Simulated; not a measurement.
# V_Si-H in SiO2 (P3_121), charge −3

One charge state (−3) of a complex in SiO2 (P3_121), run in a cell of 72 host atoms with 1 Si taken out and 1 H put in.

Calculated with an electronic-structure code; plane-wave PAW DFT, r2SCAN and PBEsol; relaxation and single points of a defect supercell at fixed charge in a uniform background.

Most raw output is cut from this account.

**1. Starting point**

The cell holds 72 atoms: 23 Si, 48 O and 1 H. Its edges and angles: a = 9.842 Å, b = 9.842 Å, c = 10.833 Å, α = 90.0°, β = 90.0°, γ = 120.0°. It derives from SiO2 (space group P3_121). Nearest the centre at fractional (0.266, 0.266, 0.500): H72 at 0.61 Å, O9 at 1.61 Å, O13 at 1.61 Å, O15 at 1.62 Å, O4 at 1.62 Å, Si29 at 3.06 Å, Si37 at 3.06 Å, Si11 at 3.06 Å. The cell carries charge −3.

Structure file:

Known beforehand: the electronic dielectric constant, (2.49, 2.49, 2.52), and the static one, (4.64, 4.64, 4.86), computed on the host (DFPT, PBEsol, on the r2SCAN cell), and a cell off the functional's own equilibrium shifts the ionic part.

The cell's shortest repeat is 9.8 Å.

The run is spin-polarised, with the moment locked to 2 μB.

**2. Relaxing the atoms, r2SCAN**

Each atom starts 0.05 Å or so off its site in a random direction. Forces are taken at one point at (¼, ¼, ¼). The cell holds 3 electrons more than the neutral one, with a uniform background that keeps it neutral on the whole. The moment is locked at 2 μB to get this spin state; other moments, where tried, are runs of their own.

qm3_M2.relax/input.yaml

```yaml
crystal:
  lattice:
    - [4.92110207, 0.0, 0.0]
    - [-2.46055103, 4.2617994, 0.0]
    - [0.0, 0.0, 5.41653476]
  atoms:
    - { symbol: Si, position: [0.53102872, 0.53102872, 0.0] }
    - { symbol: Si, position: [0.0, 0.46897128, 0.66666667] }
    - { symbol: Si, position: [0.46897128, 0.0, 0.33333333] }
    - { symbol: O, position: [0.26903805, 0.413213, 0.78458424] }
    - { symbol: O, position: [0.586787, 0.85582505, 0.11791757] }
    - { symbol: O, position: [0.14417495, 0.73096195, 0.4512509] }
    - { symbol: O, position: [0.413213, 0.26903805, 0.21541576] }
    - { symbol: O, position: [0.73096195, 0.14417495, 0.5487491] }
    - { symbol: O, position: [0.85582505, 0.586787, 0.88208243] }
  supercell: [2, 2, 2]
  defects:
    - { vacancy: 9 }
    - { interstitial: { symbol: H, position: [0.327192, 0.276084, 0.477557] } }
total_charge: -3
basis:
  ecutwfc: 500
  xc_grid: 2
hamiltonian:
  xc: r2scan
  pseudopotentials: { kind: paw, paw: { folder: soft_1 } }
kpoints:
  mp_grid: { grid: [1, 1, 1], shift: [0.25, 0.25, 0.25] }
magnetization:
  spin_polarized: true
  initial_magnetization: 2
  spin_locking: { lock_magnetization: hard }
scf:
  occupations: { method: fixed }
  max_iter: 100
output:
  forces: true
  charged_corrections:
    epsilon: [2.49, 2.49, 2.52]
    static_epsilon: [4.64, 4.64, 4.86]
    defect_position: [0.265514, 0.265514, 0.5]
relax:
  f_tol: 0.02
  max_steps: 80
  random_displacement: { amplitude: 0.05, seed: 6446 }
checkpoint:
  write: "../qm3_M2.relax.run"
  compress: false
  write_wavefunctions: true
  write_every: 100000
```

Command:

```bash
$ dft run input.yaml --threads 4 --pin off --max-ram 15073MiB --backend cpu --events-out ev --progress --plain --runs-dir out
```

It took 13 min on 4 threads of Arm Neoverse V2, shared host; peak memory 3.6 GiB.

Relaxation path:

```csv
step,energy less that of the first step (eV),largest force component (eV/Å)
1,0.0000,4.2258
2,-2.1812,2.6411
3,-3.6641,0.5589
4,-3.8131,0.4094
5,-3.9018,0.3258
6,-3.9328,0.4314
7,-3.9594,0.1949
8,-3.9776,0.1464
9,-3.9899,0.2226
10,-3.9929,0.2125
11,-3.9930,0.2219
12,-3.9937,0.0715
13,-3.9964,0.1578
14,-3.9964,0.0525
15,-3.9970,0.0553
16,-3.9971,0.0073
```

The atoms that moved most (Å, from the sites as typed, ahead of the random displacement, the mean shift of all atoms taken out):

```csv
atom,dx,dy,dz,length
H72,0.207,0.742,0.084,0.774
O13,0.117,0.312,-0.216,0.397
O4,0.159,-0.347,-0.049,0.384
O9,0.218,0.225,0.206,0.375
O15,-0.353,-0.052,0.032,0.358
Si2,0.163,-0.150,0.126,0.255
Si11,-0.194,0.045,-0.130,0.237
Si29,0.140,0.028,-0.175,0.226
```

The largest force component ends at 0.0073 eV/Å, within the tolerance of 0.02 eV/Å. The energy fell by 4.00 eV, counted from the randomly displaced start.

Neighbours of the ideal centre at the end:

```csv
atom,distance (Å)
H72,1.139
O4,1.701
O15,1.702
O13,1.794
O9,1.796
Si2,2.871
Si11,2.899
Si29,2.917
Si37,2.950
```

Neighbours of the added atoms: H72: O9 1.03, O13 1.57, Si37 2.46 Å.

**3. Single point on the relaxed structure**

The relaxed structure is kept and the sampling changed to a 2×2×2 shifted mesh. This run also reports how far each state near the gap is spread, and the spin density at the nuclei.

The sampling is now a 2×2×2 shifted mesh.

qm3_M2.point/input.yaml

```yaml
crystal:
  checkpoint: "../qm3_M2.relax.run"
  host: checkpoint
total_charge: -3
basis:
  ecutwfc: 500
  xc_grid: 2
hamiltonian:
  xc: r2scan
  pseudopotentials: { kind: paw, paw: { folder: soft_1 } }
kpoints:
  mp_grid: { grid: [2, 2, 2], shift: [0.5, 0.5, 0.5] }
magnetization:
  spin_polarized: true
  initial_magnetization: 2
  spin_locking: { lock_magnetization: hard }
scf:
  occupations: { method: fermi_dirac, width: 0.01 }
  max_iter: 100
output:
  forces: true
  eigenvalues: true
  charged_corrections:
    epsilon: [2.49, 2.49, 2.52]
    static_epsilon: [4.64, 4.64, 4.86]
    defect_position: [0.265514, 0.265514, 0.5]
  eigenstates: { localisation: true }
  populations: true
  efg: {}
checkpoint:
  read: "../qm3_M2.relax.run"
  write: "../qm3_M2.point.run"
  compress: false
  write_wavefunctions: false
  write_every: 100000
```

Wall time 4 min (4 threads); peak memory 6.2 GiB.

Under r2SCAN at a 2×2×2 shifted mesh the largest force component on this structure is 0.03 eV/Å.

States next to the filling edge at the first k-point, on the run's own zero (eigenstates.tsv). The participation number counts the atoms that a state is spread over, of 72; bands count from 0.

```csv
spin,band,energy (eV),occupation,participation,largest share on,share
down,185,2.147,1.00,5.0,O9,0.38
down,186,2.968,1.00,4.4,O15,0.34
down,187,3.188,1.00,4.4,O4,0.33
down,188,3.259,1.00,3.4,O4,0.39
down,189,3.626,1.00,2.4,O13,0.62
down,190,3.689,1.00,2.5,O13,0.61
down,191,4.508,0.00,2.8,O15,0.43
down,192,9.110,0.00,62.3,O60,0.02
down,193,9.782,0.00,49.4,O22,0.04
down,194,9.872,0.00,49.0,O5,0.05
down,195,10.090,0.00,56.8,O66,0.04
up,187,2.504,1.00,3.2,O4,0.43
up,188,2.742,1.00,4.5,O15,0.34
up,189,2.926,1.00,3.5,O4,0.40
up,190,3.568,1.00,1.9,O13,0.72
up,191,3.596,1.00,1.8,O13,0.74
up,192,9.036,1.00,61.9,O60,0.02
up,193,9.711,0.00,48.7,O22,0.04
up,194,9.796,0.00,48.8,O5,0.05
up,195,10.022,0.00,57.0,O66,0.04
up,196,10.498,0.00,52.6,O26,0.04
up,197,10.655,0.00,57.8,O69,0.03
```

Under r2SCAN at the first k-point of a 2×2×2 shifted mesh, the highest filled state is spin up, spread over 62 of 72 atoms, and the lowest empty one, 4.53 eV below it, is spin down, spread over 3 of 72 atoms.

Löwdin populations of the atoms near the centre, and their excess over far atoms of the same element, which can also hold differences between inequivalent host sites (the log counts sites from 0):

```csv
atom,distance from the centre (Å),electrons,excess
H72,1.14,0.592,-
O4,1.70,6.669,-0.135
O15,1.70,6.648,-0.156
O13,1.79,6.868,0.065
O9,1.80,6.765,-0.039
Si2,2.87,2.281,0.037
Si11,2.90,2.283,0.039
Si29,2.92,2.319,0.075
```

The largest moments in the atoms' spheres: O15 0.36, O4 0.34, O16 0.02, O6 0.02, O43 0.01, O32 0.01 μB.

Contact couplings A = (2/3) μ0 ge μB gN μN ρs / (2S h), for each element's most abundant magnetic isotope:

```csv
atom,isotope,distance from the centre (Å),contact spin density (e/Å³),A (MHz)
O4,17O,1.70,1.06,-47.6
O15,17O,1.70,1.01,-45.4
O40,17O,6.63,0.748,-33.6
Si36,29Si,7.24,0.485,-32.0
O22,17O,5.83,0.689,-31.0
O53,17O,5.83,0.684,-30.7
O60,17O,5.86,0.682,-30.6
O71,17O,6.30,0.667,-30.0
O58,17O,6.31,0.666,-29.9
O48,17O,5.75,0.664,-29.8
```

**4. Single point, PBEsol**

PBEsol on the same structure is run to see how far the result rests on the functional, though not on the errors that semilocal functionals share; the sampling changes too, to one point at (¼, ¼, ¼), so differences hold both changes.

The sampling is now one point at (¼, ¼, ¼).

qm3_M2.pbesol/input.yaml

```yaml
crystal:
  checkpoint: "../qm3_M2.relax.run"
  host: checkpoint
total_charge: -3
basis:
  ecutwfc: 420
  xc_grid: 2
hamiltonian:
  xc: pbesol
  pseudopotentials: { kind: paw, paw: { folder: soft_1 }, xc_functional: pbe }
kpoints:
  mp_grid: { grid: [1, 1, 1], shift: [0.25, 0.25, 0.25] }
magnetization:
  spin_polarized: true
  initial_magnetization: 2
  spin_locking: { lock_magnetization: hard }
scf:
  occupations: { method: fermi_dirac, width: 0.01 }
  max_iter: 100
output:
  forces: true
  eigenvalues: true
  charged_corrections:
    epsilon: [2.49, 2.49, 2.52]
    static_epsilon: [4.64, 4.64, 4.86]
    defect_position: [0.265514, 0.265514, 0.5]
checkpoint:
  write: "../qm3_M2.pbesol.run"
  compress: false
  write_wavefunctions: false
  write_every: 100000
```

It took 40 s on 4 threads; peak memory 2.5 GiB.

Under PBEsol at one point at (¼, ¼, ¼) the largest force component on this structure is 0.46 eV/Å, so it isn't at rest in these settings.

The largest moments in the atoms' spheres: O15 0.33, O4 0.32, O16 0.02, O6 0.02, O13 0.01, O43 0.01 μB.

**5. Outcome**

```
charge                                                                 : −3
total moment                                                           : 2.00 μB, locked in the input
energy over the lowest state of this charge, uncorrected               : 4.58 eV
energy gained in the first finished relaxation of this state as set up : 4.00 eV, from the start as set up
largest displacement from the places given at the start (r2SCAN)       : 0.77 Å
atoms nearest to the centre (r2SCAN)                                   : H 1.14, O 1.70, O 1.70, O 1.79, O 1.80, Si 2.87, Si 2.90, Si 2.92 Å
highest filled state at the first k-point                              : spin up, spread over 62 of 72 atoms
lowest empty state at the first k-point                                : 4.53 eV below it, spin down, spread over 3 of 72 atoms
largest contact hyperfine coupling                                     : -48 MHz (17O, O4)
```

In words: At charge −3 the cell relaxes by 4.00 eV from its start (a figure that depends in part on that start) in its first finished relaxation; after the last one (r2SCAN) atoms stand up to 0.77 Å from the places given at the start; at the first k-point the highest filled state is spread over 62 of 72 atoms and the lowest empty one lies 4.53 eV below it. Another run of this charge, with another spin or start, lies 4.58 eV lower under r2SCAN at a 2×2×2 shifted mesh, so this is not the ground state. The energy fell by 3.997 eV from the randomly displaced start; against the sites as typed, H72 ends farthest off, by 0.77 Å, once the mean shift is taken out. What this leaves open: r2SCAN makes the gap too small and tends to spread out bound carriers.

[Logs are printed without paths, hosts, clocks, repeated set-up lines and the standing remarks that a program may print on its own settings, such as how far it seeks lower states.]

[Hosts, paths, dates, database ids (printed as entryN), source tags and the programs' standing remarks are cut or masked in the printed files.]

[A defect's name tells the site on which it was built; relaxed atoms can leave that site.]

[For some hosts the program warned that the k-mesh of the response run may be too coarse for force constants and the static dielectric constant; such warnings are not shown here.]
